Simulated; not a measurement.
## MnGeO3: the g tensor from first principles

Wanted: g, the zero-field splitting and the hyperfine couplings of MnGeO3.

Main program and level: unnamed code; DFT, PBE+U, plane-wave PAW, PAW set soft_2, collinear spin, scalar-relativistic.

### Step 1. Starting point

It takes space group R-3 (No. 148, trigonal). The conventional cell has a = 5.015 Å, b = 5.015 Å, c = 14.324 Å, α = 90.00°, β = 90.00°, γ = 120.00°. Nearest to Ge lie 6 O at 1.87 to 1.93 Å. Nearest to Mn lie 6 O at 2.09 to 2.33 Å. Nearest to O lie 2 Ge at 1.87 to 1.93 Å and 2 Mn at 2.09 to 2.33 Å. Farther neighbours and most contacts between anions are not listed.

Structure file:

```cif
data_structure
_symmetry_space_group_name_H-M 'R-3:H'
_symmetry_Int_Tables_number 148
_cell_length_a 5.0148
_cell_length_b 5.0148
_cell_length_c 14.3240
_cell_angle_alpha 90.000
_cell_angle_beta 90.000
_cell_angle_gamma 120.000
_cell_volume 311.96
loop_
_atom_site_label
_atom_site_type_symbol
_atom_site_symmetry_multiplicity
_atom_site_Wyckoff_symbol
_atom_site_fract_x
_atom_site_fract_y
_atom_site_fract_z
_atom_site_occupancy
Ge1 Ge 6 c 0.00000 0.00000 0.15687 1
Mn1 Mn 6 c 0.33333 0.66667 0.03055 1
O1 O 18 f 0.31920 0.28250 0.24070 1
```

The structure is an entry of the Crystallography Open Database.

The 2 Mn moments of the cell that is run start parallel. In a paramagnet exchange averages the ions' tensors into one line, which the cell's tensor stands for; it tells nothing where the spins pair up instead.

### Step 2. Ground state and spin-orbit pass

One collinear run gives the spin density, also at the nuclei; a second pass then couples the two spin channels by spin-orbit coupling for several directions of the moment, which gives orbital moments and direction energies. U = 4 eV on Mn is meant to offset the tendency of semilocal functionals to spread the spin.

The input, input.yaml:

```yaml
crystal:
  lattice:
    - [2.5074012568, 1.4476487906, 4.77467]
    - [-2.5074012568, 1.4476487906, 4.77467]
    - [0.0, -2.8952975812, 4.77467]
  atoms:
    - { symbol: Ge, position: [0.84313, 0.84313, 0.84313] }
    - { symbol: Ge, position: [0.15687, 0.15687, 0.15687] }
    - { symbol: Mn, position: [0.63612, 0.63612, 0.63612], spin: 5.0 }
    - { symbol: Mn, position: [0.36388, 0.36388, 0.36388], spin: 5.0 }
    - { symbol: O, position: [0.0418, 0.796, 0.4401] }
    - { symbol: O, position: [0.796, 0.4401, 0.0418] }
    - { symbol: O, position: [0.4401, 0.0418, 0.796] }
    - { symbol: O, position: [0.9582, 0.204, 0.5599] }
    - { symbol: O, position: [0.204, 0.5599, 0.9582] }
    - { symbol: O, position: [0.5599, 0.9582, 0.204] }
magnetization:
  spin_polarized: true
kpoints:
  mp_grid: { grid: [4, 4, 4] }
scf:
  lower_state_search: "off"
  occupations: { method: fermi_dirac, width: 0.01 }
hamiltonian:
  xc: pbe
  hubbard: [{ species: Mn, l: d, u_eff: 4 }]
output:
  efg:
    contact_densities: true
    quadrupole_moments_barn: { Ge: -0.196, Mn: 0.33, O: -0.02558 }
  forces: true
  eigenstates:
    nscf_kmesh: { grid: [4, 4, 4] }
    top_band: c55
    magnetocrystalline_anisotropy:
      directions:
# [... lines on directions and stored grids left out ...]
```

Command:

```sh
dft run input.yaml --threads 2 --pin off --max-ram 5120MiB --backend cpu --events-out ev --progress --plain --runs-dir out
```

Numbers of over 12 decimals in the logs are rounded to 6 here.

Output:

```text
[...]
Engine: dft, aarch64-unknown-linux-gnu
Pseudopotentials: kind: paw
Pseudopotential: Ge, paw, valence charge 14, recommended cutoff 420 eV (normal), Ge.paw
Pseudopotential: Mn, paw, valence charge 15, recommended cutoff 420 eV (normal), Mn.paw
Pseudopotential: O, paw, valence charge 6, recommended cutoff 420 eV (normal), O.paw
Functional definition: PBE
  parameter kappa = 0.804
  parameter beta = 0.066725
  exchange = pbe_x(kappa = kappa, mu = beta*pi^2/3)
  correlation = pbe_c(beta = beta)
Crystal: 10 atoms, lattice volume = 103.988 Å³
Basis set: ecut = 420 eV, 2085 PW (Γ), exchange–correlation on 80×80×80 points (8 copies of the dense FFT grid, shifted against one another)
Bands: 63, of which v1, the nominal top of the filled ones, is band 47 counted from 1 (46 counted from 0)
Symmetry: 6 space group operations
Space group: R-3 (ITA 148), of the structure as read, at distance tolerance 4.7e-5 Å
Magnetic group: BNS 148.17 (UNI 1247), of the structure as read, at distance tolerance 4.7e-5 Å
k-points: 14 of 64
Non-local potential: Ge, projectors of the file, l = 0: 2, l = 1: 2, l = 2: 3, l = 3: 1
Non-local potential: Mn, projectors of the file, l = 0: 3, l = 1: 2, l = 2: 3, l = 3: 1
Non-local potential: O, projectors of the file, l = 0: 2, l = 1: 2, l = 2: 1
PAW form: soft (Blöchl's): semilocal exchange-correlation on the pseudo side does not see the compensation charge
PAW one-centre angular grid: Ge, 590 points (default); XC on 64 Gauss nodes
PAW one-centre angular grid: Mn, 590 points (default); XC on 64 Gauss nodes
PAW one-centre angular grid: O, 110 points (default); XC on 64 Gauss nodes
Initial density: superposition of atomic densities (chi_scale 0.1, normalization cell, long waves kept (reshape's long-wave potential 0.11 eV rms))
Starting moments: Σ|m| = 10 μB on 2 of 10 sites
Initial wavefunctions: pseudopotential atomic-orbital guess
Functional: x = pbe(κ = 0.804, μ = 0.219515), c = pbe(β = 0.066725)
SCF iter   1: F=—  HF=-19798.009881 eV  |F-HF|=—  |Δ(HF+E_count)|=         —  Δρ=8.59e-2 (↑8.59e-2 ↓8.30e-2)  dr2=2.94e1  dr2_m=3.44e-1  M=10.000 μB ∫|m|=10.000 μB  β_m=0.30  ethr=3.10e-3  ⟨swp⟩=6.1  Hψ=6062  notcnv=0  defer=5
preconditioner: auto → Resta (q_TF=auto, 2.683 Å⁻¹)  ε∞=4.3  [insulator: Δε(μ)=0.925 eV  Ē_g=17.828 eV  σ=0.010 eV  W_gap=1.00  n_scr=34 (ndim 8)  ℏωp=32.2 eV  f_vac=0.004  D(μ)=0.00/eV (n_scr^D=0)  ε∞_Penn≈4.3]
spin=Collinear: Resta preconditioning applied to the charge; magnetization (m = ρ↑ − ρ↓) channel mixes plain (no charge-response kernel on spin).
SCF iter   2: F=—  HF=-19792.482531 eV  |F-HF|=—  |Δ(HF+E_count)|=    5.53e0  Δρ=4.02e-2 (↑4.02e-2 ↓3.02e-2)  dr2=5.24e0  dr2_m=7.16e-2  M=10.000 μB ∫|m|=10.000 μB  β_m=0.30  ethr=3.10e-3  ⟨swp⟩=2.9  Hψ=3754  notcnv=0  defer=227
Mixer restart at iter 2: flushing history
spin-set hold released at iteration 2 (the charge has settled, or the pull on large starting moments outlasts its swing): the magnetisation degrees of freedom join the quasi-Newton model from the next iteration; the mixer history was flushed
SCF iter   3: F=—  HF=-19791.553608 eV  |F-HF|=—  |Δ(HF+E_count)|=   9.29e-1  Δρ=2.40e-2 (↑2.40e-2 ↓2.11e-2)  dr2=2.09e0  dr2_m=1.75e-2  M=10.000 μB ∫|m|=10.001 μB  β_m=0.54  ethr=3.10e-3  ⟨swp⟩=2.5  Hψ=2092  notcnv=0  defer=225
SCF iter   4: F=—  HF=-19791.054501 eV  |F-HF|=—  |Δ(HF+E_count)|=   4.99e-1  Δρ=6.25e-3 (↑6.04e-3 ↓6.25e-3)  dr2=1.14e-1  dr2_m=1.07e-3  M=10.000 μB ∫|m|=10.004 μB  β_m=0.63  ethr=2.23e-3  ⟨swp⟩=3.1  Hψ=3165  notcnv=0  defer=190
SCF iter   5: F=—  HF=-19791.080009 eV  |F-HF|=—  |Δ(HF+E_count)|=   2.55e-2  Δρ=2.98e-3 (↑2.98e-3 ↓2.27e-3)  dr2=1.98e-2  dr2_m=8.80e-4  M=10.000 μB ∫|m|=10.006 μB  β_m=0.75  ethr=1.22e-4  ⟨swp⟩=2.6  Hψ=3044  notcnv=0  defer=190
SCF iter   6: F=—  HF=-19791.086080 eV  |F-HF|=—  |Δ(HF+E_count)|=   6.07e-3  Δρ=1.22e-3 (↑1.22e-3 ↓9.58e-4)  dr2=3.24e-3  dr2_m=4.46e-5  M=10.000 μB ∫|m|=10.006 μB  β_m=0.72  ethr=2.11e-5  ⟨swp⟩=2.9  Hψ=2809  notcnv=0  defer=190
SCF iter   7: F=—  HF=-19791.086439 eV  |F-HF|=—  |Δ(HF+E_count)|=   3.59e-4  Δρ=3.50e-4 (↑3.50e-4 ↓2.41e-4)  dr2=2.63e-4  dr2_m=2.74e-5  M=10.000 μB ∫|m|=10.006 μB  β_m=0.86  ethr=3.44e-6  ⟨swp⟩=2.0  Hψ=2574  notcnv=0  defer=190
SCF iter   8: F=—  HF=-19791.086783 eV  |F-HF|=—  |Δ(HF+E_count)|=   3.44e-4  Δρ=1.16e-4 (↑1.11e-4 ↓1.16e-4)  dr2=5.42e-5  dr2_m=1.82e-7  M=10.000 μB ∫|m|=10.006 μB  β_m=0.76  ethr=2.80e-7  ⟨swp⟩=2.0  Hψ=2924  notcnv=0  defer=190
SCF iter   9: F=—  HF=-19791.086793 eV  |F-HF|=—  |Δ(HF+E_count)|=   9.95e-6  Δρ=5.47e-5 (↑5.47e-5 ↓4.73e-5)  dr2=3.81e-6  dr2_m=1.69e-6  M=10.000 μB ∫|m|=10.006 μB  β_m=0.88  ethr=5.77e-8  ⟨swp⟩=2.0  Hψ=2998  notcnv=0  defer=190
SCF iter  10: F=—  HF=-19791.086799 eV  |F-HF|=—  |Δ(HF+E_count)|=   6.18e-6  Δρ=1.18e-5 (↑1.07e-5 ↓1.18e-5)  dr2=4.36e-7  dr2_m=3.34e-8  M=10.000 μB ∫|m|=10.006 μB  β_m=0.88  ethr=4.05e-9  ⟨swp⟩=2.0  Hψ=2655  notcnv=0  defer=190
SCF iter  11: F=-19791.086800 eV  HF=-19791.086800 eV  |F-HF|=5.70e-8  |Δ(HF+E_count)|=   7.51e-7  Δρ=4.68e-6 (↑4.68e-6 ↓3.28e-6)  dr2=3.90e-8  dr2_m=6.43e-9  M=10.000 μB ∫|m|=10.006 μB  ethr=1.06e-10  ⟨swp⟩=15.0  Hψ=12740  notcnv=0
SCF 1 converged in 11 iterations: F = -19791.086800 eV  dr2 = 3.90e-8
  greatest PAW one-centre occupation: 1.004 electrons in one spin orbital (limit 2), on the Mn atom at site 3 (counted from 0), in its partial waves of l = 1
NSCF: frozen V_eff on 14 k-points
Magnetocrystalline anisotropy: 0 of 14 k-points coupled
Magnetocrystalline anisotropy: 14 of 14 k-points coupled
SCF converged after 11 iterations
Magnetization: 10.0000 μB (52.0000 up, 42.0000 down)
Absolute magnetization: 10.0044 μB (∫|ρ↑−ρ↓|, with the PAW one-centre terms)
Spin contamination: 0.0117 ħ² per cell (⟨S²⟩ above its minimum at these occupations)
Per-site moments (μB) at R_I (Å): [(0.011898, 0.772119), (0.011898, 0.772119), (4.146175, 0.862398), (4.146175, 0.862398), (0.046907, 0.772119), (0.046907, 0.772119), (0.046907, 0.772119), (0.046907, 0.772119), (0.046907, 0.772119), (0.046907, 0.772119)]
Free energy (F): -19791.086800 eV
Harris-Foulkes:  -19791.086800 eV  (|F-HF|=5.70e-8)
Internal energy: -19791.086800 eV  (E = F + TS)
E sigma→0 (E₀):  -19791.086800 eV
Fermi energy:    11.414726 eV
[...]
--- Forces (eV/Å), atoms counted from 1 ---
  atom   1  Ge     0.00000000    -0.00000000     0.02873007
  atom   2  Ge    -0.00000000     0.00000000    -0.02873007
  atom   3  Mn     0.00000000    -0.00000000    -0.13449876
  atom   4  Mn    -0.00000000     0.00000000     0.13449876
  atom   5  O      0.17126587     0.02793786    -0.33029403
  atom   6  O     -0.06143804    -0.16228952    -0.33029403
  atom   7  O     -0.10982783     0.13435166    -0.33029403
  atom   8  O     -0.17126587    -0.02793786     0.33029403
  atom   9  O      0.06143804     0.16228952     0.33029403
  atom  10  O      0.10982783    -0.13435166     0.33029403
  max |Σ_I F_I| component: 5.55e-17 eV/Å
--- PAW observables at the nuclei: V_zz in 10²¹ V/m², potentials from the cell's mean, atoms counted from 1 ---
  atom   1  Ge V_zz =    +1.565776   η = 0.0000   by run symmetry: allowed   C_q = -7.4206 MHz
            electrostatic potential = -4323.353170 V   contact ρ = 210207.416801 e/Å³   contact ρ_s (e/Å³): all electrons +2.202355, valence +2.162318
  atom   2  Ge V_zz =    +1.565776   η = 0.0000   by run symmetry: allowed   C_q = -7.4206 MHz
            electrostatic potential = -4323.353170 V   contact ρ = 210207.416801 e/Å³   contact ρ_s (e/Å³): all electrons +2.202355, valence +2.162318
  atom   3  Mn V_zz =    +1.421965   η = 0.0000   by run symmetry: allowed   C_q = +11.3464 MHz
            electrostatic potential = -3031.254034 V   contact ρ = 87778.652992 e/Å³   contact ρ_s (e/Å³): all electrons -4.367109, valence +5.337197
  atom   4  Mn V_zz =    +1.421965   η = 0.0000   by run symmetry: allowed   C_q = +11.3464 MHz
            electrostatic potential = -3031.254034 V   contact ρ = 87778.652992 e/Å³   contact ρ_s (e/Å³): all electrons -4.367109, valence +5.337197
[...]
atom   9  O  V_zz =    -6.991150   η = 0.6647   by run symmetry: allowed   C_q = +4.3242 MHz
            electrostatic potential = -625.941358 V   contact ρ = 2157.094591 e/Å³   contact ρ_s (e/Å³): all electrons +0.829091, valence +0.884671
  atom  10  O  V_zz =    -6.991150   η = 0.6647   by run symmetry: allowed   C_q = +4.3242 MHz
            electrostatic potential = -625.941358 V   contact ρ = 2157.094591 e/Å³   contact ρ_s (e/Å³): all electrons +0.829091, valence +0.884671
--- Band table (eV; the first three rows and the last of 28) ---
[...]
Occupation matrices written to <dir>
```

Wall time 1.9 min (2 threads of Arm Neoverse V2, shared host); peak memory 0.63 GiB.

The cell carries 10.00 μB, S = 5/2 on each ion. Mn (atom 3) has 6 O at 2.09 to 2.33 Å round it and 4.15 μB in its sphere.

The spin-orbit pass, by direction of the magnetisation (its table summed over the atoms):

| direction | energy (meV) | orbital moment (μB) | on atom 4 (μB) |
| --- | --- | --- | --- |
| [1 0 0] | 0.0000 | -0.0010 | -0.0002 |
| [0 1 0] | 0.0000 | -0.0010 | -0.0002 |
| [0 0 1] | 0.0259 | -0.0016 | -0.0005 |
| [1 1 0] | 0.0000 | -0.0010 | -0.0002 |
| [1 0 1] | 0.0130 | -0.0013 | -0.0004 |
| [0 1 1] | 0.0131 | -0.0013 | -0.0004 |
| [1 1 1] | 0.0088 | -0.0012 | -0.0003 |

With g(n) = 2.0023 + L(n)/S, L and S summed over the cell's ions (S = 5), fitted to a symmetric tensor and averaged over the point group, the principal values are:

g = 2.0021, isotropic.

The direction energies per ion, fitted to a tensor and divided by S(S − 1/2), give D = +627 MHz.

Isotropic hyperfine couplings from the spin density at the nuclei:

| atom | nucleus | atoms with this value | A_iso (MHz) |
| --- | --- | --- | --- |
| 3 | ⁵⁵Mn | 2 | -142.9 |
| 5 | ¹⁷O | 6 | -14.9 |
| 1 | ⁷³Ge | 2 | -10.2 |

The ion's own value rests on core polarisation and comes out too small in this program at this level.

### Step 3. The ladder

No level is known beforehand to be right for these quantities, so the functional, U and numerical settings are varied. All functionals run on PAW datasets made for PBE.

Times are on 2 threads of Arm Neoverse V2, shared host.

| run | mesh | time | moment (μB) | g₁ | g₂ | g₃ | D (MHz) | A_iso ⁵⁵Mn (MHz) | A_iso ¹⁷O (MHz) |
| --- | --- | --- | --- | --- | --- | --- | --- | --- | --- |
| PBE+U Mn 4 eV | 4×4×4 | 1.9 min | 5.00 | 2.0020 | 2.0021 | 2.0021 | 627 | -142.9 | -14.9 |
| PBE | 4×4×4 | 1.8 min | 5.00 | 2.0023 | 2.0025 | 2.0025 | 941 | -143.0 | -18.9 |
| PBE+U Mn 2 eV | 4×4×4 | 1.8 min | 5.00 | 2.0022 | 2.0023 | 2.0023 | 755 | -143.3 | -16.7 |
| r2SCAN | 4×4×4 | 53 s | 5.00 | 2.0020 | 2.0021 | 2.0021 | 185 | -129.5 | -19.4 |
| PBE+U Mn 4 eV, smearing 0.05 eV | 4×4×4 | 1.8 min | 5.00 | 2.0020 | 2.0021 | 2.0021 | 627 | -142.9 | -14.9 |

### Step 4. A poor choice and what it does

One setting is now spoilt on purpose, to see whether the program objects and how far the results move.

input.yaml: that of step 2 with these lines changed.

```diff
@@ -26,2 +26,3 @@
   hubbard: [{ species: Mn, l: d, u_eff: 4 }]
+  pseudopotentials: { kind: nc }
 output:
```

Output:

```text
Error: 2 input errors — fix all and re-run
```

It took 0.02 s on 2 threads; peak memory 0.032 GiB.

The program refused the input. The fault: these files carry no all-electron waves for contact densities or the pass. The fix: use PAW datasets.

### Step 5. Outcome

```
spin                : S = 5/2 on Mn (as for Mn²⁺ high-spin d⁵), 6 O at 2.09 to 2.33 Å
g                   : 2.0021 (mean; the three values lie within 0.0002)
D                   : +627 MHz
A_iso on Mn, atom 3 : -142.9 MHz (⁵⁵Mn)
A_iso on O, atom 5  : -14.9 MHz (¹⁷O)
A_iso on Ge, atom 1 : -10.2 MHz (⁷³Ge)
```

As a paramagnet of local spins, MnGeO3 has S = 5/2 on each ion and g = 2.0021 (mean; the three values lie within 0.0002), with D = +627 MHz (PBE+U Mn 4 eV); the run puts the contact coupling on Mn at -143 MHz. The shift from the free-electron value is small, as for a half-filled shell without orbital momentum. D > 0: the spin prefers the plane across the main axis. The mean g shift is +0.000 at U = 0 eV, -0.000 at U = 2 eV and -0.000 at U = 4 eV. The run with smearing 0.05 eV moves g by less than 0.0001. Over the levels the principal g values move by up to 0.0004. Over the levels whose D holds up it spans +185 MHz to +941 MHz. Orbital moments are counted in the atomic spheres alone. The contact coupling of a d ion comes from core polarisation, which the runs underestimate, at times by more than half, by the functional and perhaps by the program's treatment of the core; the orbital part of the hyperfine coupling isn't included. The parallel pattern is a device, not a claim about the crystal's order. In it the couplings also hold the fields sent by neighbouring ions, which cancel in part in other patterns, so they aren't those of a dilute ion. In a concentrated magnet the direction energies also hold anisotropic exchange, and the dipolar anisotropy, which can be as large as this, is left out, so the crystal's easy axis can differ.

[Logs are printed without paths, hosts, clocks, repeated set-up lines and the standing remarks that a program may print on its own settings, such as how far it seeks lower states.]

[Hosts, paths, dates, database ids (printed as entryN), source tags and the programs' standing remarks are cut or masked in the printed files.]

[A later check with an all-electron program, on Mn²⁺ in one crystal, gave about the same coupling, so for Mn the shortfall against experiment is probably not the program's treatment of the core; other ions were not checked so.]
